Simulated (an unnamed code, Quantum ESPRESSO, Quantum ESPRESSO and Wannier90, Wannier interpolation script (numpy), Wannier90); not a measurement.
# MoW: intrinsic spin Hall effect

Wanted: a Wannier model of MoW with spin–orbit coupling and its spin Hall conductivity.

Method: PBE, plane waves, spinors with spin–orbit coupling; Wannier interpolation, in Quantum ESPRESSO and Wannier90.

### 1. Starting point

It takes space group Cmmm (No. 65, orthorhombic). Conventional cell: a = 3.159 Å, b = 4.469 Å, c = 4.487 Å, α = 90.00°, β = 90.00°, γ = 90.00°. Nearest to Mo lie 4 Mo at 2.74 Å and 4 W at 2.74 Å. W has 4 W at 2.74 Å and 4 Mo at 2.74 Å nearest. Farther neighbours are not listed.

Structure file:

```cif
data_structure
_symmetry_space_group_name_H-M 'Cmmm'
_symmetry_Int_Tables_number 65
_cell_length_a 3.1586
_cell_length_b 4.4686
_cell_length_c 4.4866
_cell_angle_alpha 90.000
_cell_angle_beta 90.000
_cell_angle_gamma 90.000
_cell_volume 63.33
loop_
_atom_site_label
_atom_site_type_symbol
_atom_site_symmetry_multiplicity
_atom_site_Wyckoff_symbol
_atom_site_fract_x
_atom_site_fract_y
_atom_site_fract_z
_atom_site_occupancy
Mo1 Mo 2 a 0.00000 0.00000 0.00000 1
W1 W 2 c 0.50000 0.00000 0.50000 1
```

The cell is taken from the Materials Project. The cell comes from a database of computed structures and need not be a phase that has been made.

### 2. Self-consistent run

Without spin–orbit coupling the spin Hall conductivity of a non-magnetic crystal vanishes, so the run uses two-component states. It also sets the energy scale for the windows of the Wannier step.

scf.in

```
&control
  calculation = 'scf', prefix = 'w', outdir = './tmp', pseudo_dir = './pseudo'
/
&system
  ibrav = 0, nat = 2, ntyp = 2
  ecutwfc = 68
  occupations = 'smearing', smearing = 'fd', degauss = 0.003675
  nbnd = 55
  noncolin = .true., lspinorb = .true.
/
&electrons
  conv_thr = 1e-09, mixing_beta = 0.4, mixing_mode = 'plain', electron_maxstep = 100
/
CELL_PARAMETERS angstrom
 1.57928270 -2.23429939 0.00000000
 1.57928270 2.23429939 0.00000000
 0.00000000 0.00000000 4.48659404
ATOMIC_SPECIES
 Mo 1.0 Mo.upf
 W 1.0 W.upf
ATOMIC_POSITIONS crystal
 Mo 0.00000000 0.00000000 0.00000000
 W 0.50000000 0.50000000 0.50000000
K_POINTS automatic
 8 8 5 0 0 0
```

On the command line:

```console
OMP_NUM_THREADS=1 mpirun -n 2 pw.x -nk 2 -in scf.in > scf.out
```

The log of the run:

```text
[excerpt: banner, timings and solver notes left out]
Program PWSCF v.7.5 starts
     bravais-lattice index     =            0
     lattice parameter (alat)  =       5.1705  a.u.
     unit-cell volume          =     213.6705 (a.u.)^3
     number of atoms/cell      =            2
     number of atomic types    =            2
     number of electrons       =        28.00
     number of Kohn-Sham states=           55
     kinetic-energy cutoff     =      68.0000  Ry
     charge density cutoff     =     272.0000  Ry
     scf convergence threshold =      1.0E-09
     mixing beta               =       0.4000
     number of iterations used =            8  plain     mixing
     Exchange-correlation= PBE
                           (   1   4   3   4   0   0   0)
     Non magnetic calculation with spin-orbit
     celldm(1)=   5.170474  celldm(2)=   0.000000  celldm(3)=   0.000000
     celldm(4)=   0.000000  celldm(5)=   0.000000  celldm(6)=   0.000000
     crystal axes: (cart. coord. in units of alat)
               a(1) = (   0.577203  -0.816601   0.000000 )
               a(2) = (   0.577203   0.816601   0.000000 )
               a(3) = (   0.000000   0.000000   1.639779 )
     reciprocal axes: (cart. coord. in units 2 pi/alat)
               b(1) = (  0.866247 -0.612294  0.000000 )
               b(2) = (  0.866247  0.612294 -0.000000 )
               b(3) = ( -0.000000  0.000000  0.609838 )
     PseudoPot. # 1 for Mo read from file:
     ./pseudo/Mo.upf
     Pseudo is Norm-conserving + core correction, Zval = 14.0
     Generated using ONCVPSP code by D. R. Hamann
     PseudoPot. # 2 for W  read from file:
     ./pseudo/W.upf
     Pseudo is Norm-conserving + core correction, Zval = 14.0
     Generated using ONCVPSP code by D. R. Hamann
     atomic species   valence    mass     pseudopotential
     Mo               14.00     1.00000     Mo( 1.00)
     W                14.00     1.00000     W ( 1.00)
      8 Sym. Ops., with inversion, found
   Cartesian axes
     site n.     atom                  positions (alat units)
         1        Mo     tau(   1) = (   0.0000000   0.0000000   0.0000000  )
         2        W      tau(   2) = (   0.5772027   0.0000000   0.8198894  )
     number of k points=    63  Fermi-Dirac smearing, width (Ry)=  0.0037
                       cart. coord. in units 2pi/alat
        k(    1) = (   0.0000000   0.0000000   0.0000000), wk =   0.0031250
        k(    2) = (   0.0000000   0.0000000   0.1219677), wk =   0.0062500
[... cut ...]
   -14.0962 -14.0962 -13.8163 -13.8163 -12.9403 -12.9403 -12.4159 -12.4159
    15.9978  15.9978  16.2298  16.2298  16.3080  16.3080  18.3882  18.3882
    22.8763  22.8763  23.6314  23.6314  24.4598  24.4598  25.9662  25.9662
    26.1772  26.1772  26.5060  26.5060  27.7462  27.7462  29.3119  29.3119
    30.9213  30.9213  30.9849  30.9849  33.0706  33.0706  33.5334  33.5334
    38.8382  38.8382  39.7618  39.7618  43.4926  43.4926  43.5869
          k =-0.8662 0.0000 0.1220 (  2036 PWs)   bands (ev):
   -51.9443 -51.9443 -39.1182 -39.1182 -23.5757 -23.5757 -15.2891 -15.2891
   -14.1154 -14.1154 -13.7817 -13.7817 -12.9434 -12.9434 -12.4633 -12.4633
    16.3236  16.3236  16.5540  16.5540  16.6323  16.6323  18.8398  18.8398
    21.1896  21.1896  22.8950  22.8950  24.5311  24.5311  24.9986  24.9986
    26.0350  26.0350  26.1663  26.1663  27.6817  27.6817  29.9974  29.9974
    31.2007  31.2007  32.2819  32.2819  32.8987  32.8987  34.9185  34.9185
    38.2326  38.2326  41.0599  41.0599  42.6140  42.6140  43.1794
          k =-0.8662 0.0000 0.2439 (  2012 PWs)   bands (ev):
   -51.9442 -51.9442 -39.1188 -39.1188 -23.5736 -23.5736 -15.2577 -15.2577
   -14.1487 -14.1487 -13.7189 -13.7189 -12.9484 -12.9484 -12.5460 -12.5460
    16.9457  16.9457  17.2436  17.2436  17.6112  17.6112  19.1912  19.1912
    20.1361  20.1361  21.9270  21.9270  22.1581  22.1581  22.7864  22.7864
    26.0842  26.0842  27.5713  27.5713  28.0981  28.0981  29.8425  29.8425
    31.8988  31.8988  32.4997  32.4997  34.5226  34.5226  36.7244  36.7244
    37.7619  37.7619  40.7656  40.7656  41.4427  41.4427  42.5982
     the Fermi energy is    21.7436 ev
!    total energy              =    -292.54840682 Ry
     estimated scf accuracy    <          5.7E-10 Ry
     smearing contrib. (-TS)   =      -0.00057998 Ry
     internal energy E=F+TS    =    -292.54782684 Ry
     The total energy is F=E-TS. E is the sum of the following terms:
     one-electron contribution =     -34.00367176 Ry
     hartree contribution      =      33.95710995 Ry
     xc contribution           =     -53.87750900 Ry
     ewald contribution        =    -238.62375603 Ry
     convergence has been achieved in  10 iterations
     XML data file, charge density, pseudopotentials, collected wavefunctions
     Called by init_run:
     Called by electrons:
     Called by c_bands:
     Called by *egterg:
     Called by h_psi:
                                        0.00s GPU  (    1378 calls)
     General routines
     Parallel routines
=------------------------------------------------------------------------------=
   JOB DONE.
=------------------------------------------------------------------------------=
=------------------------------------------------------------------------------=
   JOB DONE.
=------------------------------------------------------------------------------=
```

It took 2.1 min on 2 MPI ranks of Arm Neoverse V1, shared host; 4.3 min of CPU time.

Numbers from this step:

```
Fermi energy : 21.74 eV
```

The run, held to time reversal, converged; its Fermi energy lies at 21.74 eV on this program's zero.

### 3. States along a path

A path that lies mostly off the mesh serves as the test of the interpolation.

bands.in

```
&control
  calculation = 'bands', prefix = 'w', outdir = './tmp', pseudo_dir = './pseudo', verbosity = 'low'
/
&system
  ibrav = 0, nat = 2, ntyp = 2
  ecutwfc = 68
  occupations = 'smearing', smearing = 'fd', degauss = 0.003675
  nbnd = 55
  noncolin = .true., lspinorb = .true.
/
&electrons
  conv_thr = 1e-09, mixing_beta = 0.4, mixing_mode = 'plain', electron_maxstep = 100, diago_full_acc = .true.
/
CELL_PARAMETERS angstrom
 1.57928270 -2.23429939 0.00000000
 1.57928270 2.23429939 0.00000000
 0.00000000 0.00000000 4.48659404
ATOMIC_SPECIES
 Mo 1.0 Mo.upf
 W 1.0 W.upf
ATOMIC_POSITIONS crystal
 Mo 0.00000000 0.00000000 0.00000000
 W 0.50000000 0.50000000 0.50000000
K_POINTS crystal_b
6
 0.00000000 0.00000000 0.00000000 10
 -0.50000000 0.50000000 0.00000000 10
 -0.37490420 0.62509580 0.00000000 10
 0.37490420 0.37490420 0.00000000 10
 0.00000000 0.00000000 0.00000000 10
 0.00000000 0.00000000 0.50000000 10
```

On the command line:

```console
OMP_NUM_THREADS=1 mpirun -n 2 pw.x -nk 2 -in bands.in > bands.out
```

The log of the run:

```text
[excerpt: banner, timings and solver notes left out]
[banner, memory and clock lines left out]
     bravais-lattice index     =            0
     lattice parameter (alat)  =       5.1705  a.u.
     unit-cell volume          =     213.6705 (a.u.)^3
     number of atoms/cell      =            2
     number of atomic types    =            2
     number of electrons       =        28.00
     number of Kohn-Sham states=           55
     kinetic-energy cutoff     =      68.0000  Ry
     charge density cutoff     =     272.0000  Ry
     Exchange-correlation= PBE
[...]
-52.0649 -52.0649 -39.3382 -39.3382 -23.2851 -23.2851 -14.8436 -14.8436
   -13.6272 -13.6272 -13.1361 -13.1361 -12.4777 -12.4777 -12.0407 -12.0407
    14.7892  14.7892  16.4017  16.4017  19.3108  19.3108  19.3215  19.3215
    19.9797  19.9797  20.1425  20.1425  22.7710  22.7710  22.9055  22.9055
    23.4056  23.4056  23.5697  23.5697  23.6203  23.6203  24.5232  24.5232
    36.2778  36.2778  36.8685  36.8685  37.5598  37.5598  38.5005  38.5005
    40.6264  40.6264  40.9537  40.9537  43.5714  43.5714  43.6400
     XML data file, pseudopotentials, collected wavefunctions
                                        0.00s GPU  (    1522 calls)
                                        0.00s GPU  (    1522 calls)
```

Wall time 94 s (2 MPI ranks); 3.1 min of CPU time.

### 4. Non-self-consistent run

This interface needs every point of a uniform mesh, without symmetry, and many empty states for the outer window.

nscf.in

```
&control
  calculation = 'nscf', prefix = 'w', outdir = './tmp', pseudo_dir = './pseudo', verbosity = 'low'
/
&system
  ibrav = 0, nat = 2, ntyp = 2
  ecutwfc = 68
  occupations = 'smearing', smearing = 'fd', degauss = 0.003675
  nbnd = 90
  noncolin = .true., lspinorb = .true.
  nosym = .true., noinv = .true.
/
&electrons
  conv_thr = 1e-09, mixing_beta = 0.4, mixing_mode = 'plain', electron_maxstep = 100, diago_full_acc = .true.
/
CELL_PARAMETERS angstrom
 1.57928270 -2.23429939 0.00000000
 1.57928270 2.23429939 0.00000000
 0.00000000 0.00000000 4.48659404
ATOMIC_SPECIES
 Mo 1.0 Mo.upf
 W 1.0 W.upf
ATOMIC_POSITIONS crystal
 Mo 0.00000000 0.00000000 0.00000000
 W 0.50000000 0.50000000 0.50000000
K_POINTS crystal
75
 0.0000000000 0.0000000000 0.0000000000 0.01333333
 0.0000000000 0.0000000000 0.3333333333 0.01333333
 0.0000000000 0.0000000000 0.6666666667 0.01333333
 ... (the rest of the uniform mesh)
```

On the command line:

```console
OMP_NUM_THREADS=1 mpirun -n 2 pw.x -nk 2 -in nscf.in > nscf.out
```

The log of the run:

```text
[excerpt: banner, timings and solver notes left out]
[banner, memory and clock lines left out]
     bravais-lattice index     =            0
     lattice parameter (alat)  =       5.1705  a.u.
     unit-cell volume          =     213.6705 (a.u.)^3
     number of atoms/cell      =            2
     number of atomic types    =            2
     number of electrons       =        28.00
     number of Kohn-Sham states=           90
     kinetic-energy cutoff     =      68.0000  Ry
     charge density cutoff     =     272.0000  Ry
[...]
45.1983  45.1983  46.9431  46.9431  49.1572  49.1572  49.7112  49.7112
    50.2754  50.2754  51.0710  51.0710  52.2138  52.2138  53.9319  53.9319
    55.3845  55.3845  56.1977  56.1977  56.5241  56.5241  56.9468  56.9468
    61.3023  61.3023  61.6927  61.6927  62.8756  62.8756  63.6544  63.6544
    64.7411  64.7411
     the Fermi energy is    21.7840 ev
     (compare with:    21.7436 eV, computed in scf)
     XML data file, pseudopotentials, collected wavefunctions
                                        0.00s GPU  (    2139 calls)
                                        0.00s GPU  (    2139 calls)
```

It took 4.9 min on 2 MPI ranks; 9.8 min of CPU time.

### 5. Overlaps, projections and spin matrices

Overlaps between neighbouring points give spreads and the position operator; the spin matrices serve the spin current.

pw2wan.in

```
&inputpp
  outdir = './tmp', prefix = 'w', seedname = 'w'
  write_mmn = .true., write_amn = .true., write_spn = .true., spn_formatted = .true.
/
```

On the command line:

```console
OMP_NUM_THREADS=1 mpirun -n 2 pw2wannier90.x -in pw2wan.in > pw2wannier90.out
```

The log of the run:

```text
[excerpt: banner, timings and solver notes left out]
[banner, memory and clock lines left out]
     Reading nscf_save data
     ./tmp/w.save/
     IMPORTANT: XC functional enforced from input :
     Exchange-correlation= PBE
                           (   1   4   3   4   0   0   0)
     Any further DFT definition will be discarded
     Please, verify this is what you really want
     Reading collected, re-writing distributed wavefunctions
      Spin CASE ( non-collinear )
  Wannier mode is: standalone
  -----------------
  *** Reading nnkp
  -----------------
[...]
0.000000    0.000000    0.000000  1  1  1    1.000000
[... cut ...]
  *** Compute  A projections
  Number of local k points =       75
  AMN calculated
  ---------------
  *** Compute  M
  ---------------
  Number of local k points =       75
  MMN calculated
  ------------------
  *** Compute  Spin
  ------------------
  Number of local k points =       75
  SPIN calculated
  *** Orbital terms are not computed
  *** SHC terms are not computed
  ----------------
  *** Write bands
  ----------------
  *** Plot info is not printed
  *** Parity info is not printed
  ------------
  *** Stop pp
  ------------
     Internal routines:
     Internal routines:
```

It took 49 s on 2 MPI ranks.

### 6. Wannier90

The subspace is chosen for smoothness across the zone with the frozen states kept; with no localisation steps the functions are the projections of the trial orbitals on that subspace.

w.win

```
num_wann = 36
num_bands = 74
exclude_bands = 1-16
dis_win_max = 63.23
dis_froz_max = 24.74
dis_num_iter = 100
dis_conv_tol = 1e-7
dis_mix_ratio = 0.8
num_iter = 0
conv_tol = 1e-6
conv_window = 4
num_print_cycles = 50
guiding_centres = true
spinors = true
spn_formatted = true
write_u_matrices = true
begin projections
f=0.000000,0.000000,0.000000:s;p;d
f=0.500000,0.500000,0.500000:s;p;d
end projections
begin unit_cell_cart
ang
 1.57928270 -2.23429939 0.00000000
 1.57928270 2.23429939 0.00000000
 0.00000000 0.00000000 4.48659404
end unit_cell_cart
begin atoms_frac
Mo 0.00000000 0.00000000 0.00000000
W 0.50000000 0.50000000 0.50000000
end atoms_frac
mp_grid = 5 5 3
begin kpoints
 0.0000000000 0.0000000000 0.0000000000
 0.0000000000 0.0000000000 0.3333333333
 0.0000000000 0.0000000000 0.6666666667
 ... (the rest of the uniform mesh)
end kpoints
```

On the command line:

```console
OMP_NUM_THREADS=1 mpirun -n 2 wannier90.x w > wannier90.out
```

The log of the run:

```text
[excerpt: banners, tables of k-points and intermediate centres left out]
                                    SYSTEM
                                    ------
                              Lattice Vectors (Ang)
                    a_1     1.579283  -2.234299   0.000000
                    a_2     1.579283   2.234299   0.000000
                    a_3     0.000000   0.000000   4.486594
                   Unit Cell Volume:      31.66271  (Ang^3)
                        Reciprocal-Space Vectors (Ang^-1)
                    b_1     1.989253  -1.406075   0.000000
                    b_2     1.989253   1.406075  -0.000000
                    b_3    -0.000000   0.000000   1.400435
 *----------------------------------------------------------------------------*
 |   Site       Fractional Coordinate          Cartesian Coordinate (Ang)     |
 +----------------------------------------------------------------------------+
 | mo   1   0.00000   0.00000   0.00000   |    0.00000   0.00000   0.00000    |
 | w    1   0.50000   0.50000   0.50000   |    1.57928   0.00000   2.24330    |
 *----------------------------------------------------------------------------*
                                ------------
                                K-POINT GRID
[... cut ...]
  WF centre and spread   18  ( -0.000000, -0.000000, -0.000000 )     0.90703531
  WF centre and spread   19  (  1.579283, -0.000000,  2.243297 )     2.05871264
  WF centre and spread   20  (  1.579283, -0.000000,  2.243297 )     2.05871264
  WF centre and spread   21  (  1.579283, -0.000000,  2.243297 )     2.17473992
  WF centre and spread   22  (  1.579283,  0.000000,  2.243297 )     2.17473992
  WF centre and spread   23  (  1.579283, -0.000000,  2.243297 )     2.19056153
  WF centre and spread   24  (  1.579283, -0.000000,  2.243297 )     2.19056153
  WF centre and spread   25  (  1.579283,  0.000000,  2.243297 )     2.17855744
  WF centre and spread   26  (  1.579283, -0.000000,  2.243297 )     2.17855744
  WF centre and spread   27  (  1.579283, -0.000000,  2.243297 )     1.03108152
  WF centre and spread   28  (  1.579283, -0.000000,  2.243297 )     1.03108152
  WF centre and spread   29  (  1.579283, -0.000000,  2.243297 )     1.00201988
  WF centre and spread   30  (  1.579283,  0.000000,  2.243297 )     1.00201988
  WF centre and spread   31  (  1.579283, -0.000000,  2.243297 )     1.17123950
  WF centre and spread   32  (  1.579283, -0.000000,  2.243297 )     1.17123950
  WF centre and spread   33  (  1.579283, -0.000000,  2.243297 )     1.11321241
  WF centre and spread   34  (  1.579283, -0.000000,  2.243297 )     1.11321241
  WF centre and spread   35  (  1.579283,  0.000000,  2.243297 )     0.98243852
  WF centre and spread   36  (  1.579283, -0.000000,  2.243297 )     0.98243852
  Sum of centres and spreads ( 28.427089, -0.000000, 40.379346 )    55.07320030
         Spreads (Ang^2)       Omega I      =    32.579654956
        ================       Omega D      =     0.003122740
                               Omega OD     =    22.490422621
    Final Spread (Ang^2)       Omega Total  =    55.073200317
 Writing checkpoint file w.chk... done
 *---------------------------------------------------------------------------*
 |                               PLOTTING                                    |
 *---------------------------------------------------------------------------*
 *===========================================================================*
 *===========================================================================*
 All done: wannier90 exiting
```

Wannier90's subspace iteration was stopped at its cap, which is common practice; the check of the interpolation is the first test of the model.

Numbers from this step:

```
gauge-invariant spread : 32.58 Å²
diagonal spread        : 0.003123 Å²
off-diagonal spread    : 22.49 Å²
total spread           : 55.07 Å²
```

(Part 1 of 3 ends here.)

[Logs and program files are shortened in this print: banners, set-up blocks, solver, clock and traceback lines can be left out without a mark of their own.]

[Logs are printed without paths, hosts, clocks, repeated set-up lines and the standing remarks that a program may print on its own settings, such as how far it seeks lower states.]

[Hosts, paths, dates, database ids (printed as entryN), source tags and the programs' standing remarks are cut or masked in the printed files.]

[Where a cell is said to come from a database of computed structures, the database is the Materials Project.]

[Lattice constants of own cells that a recipe calls measured were typed without a cited source.]
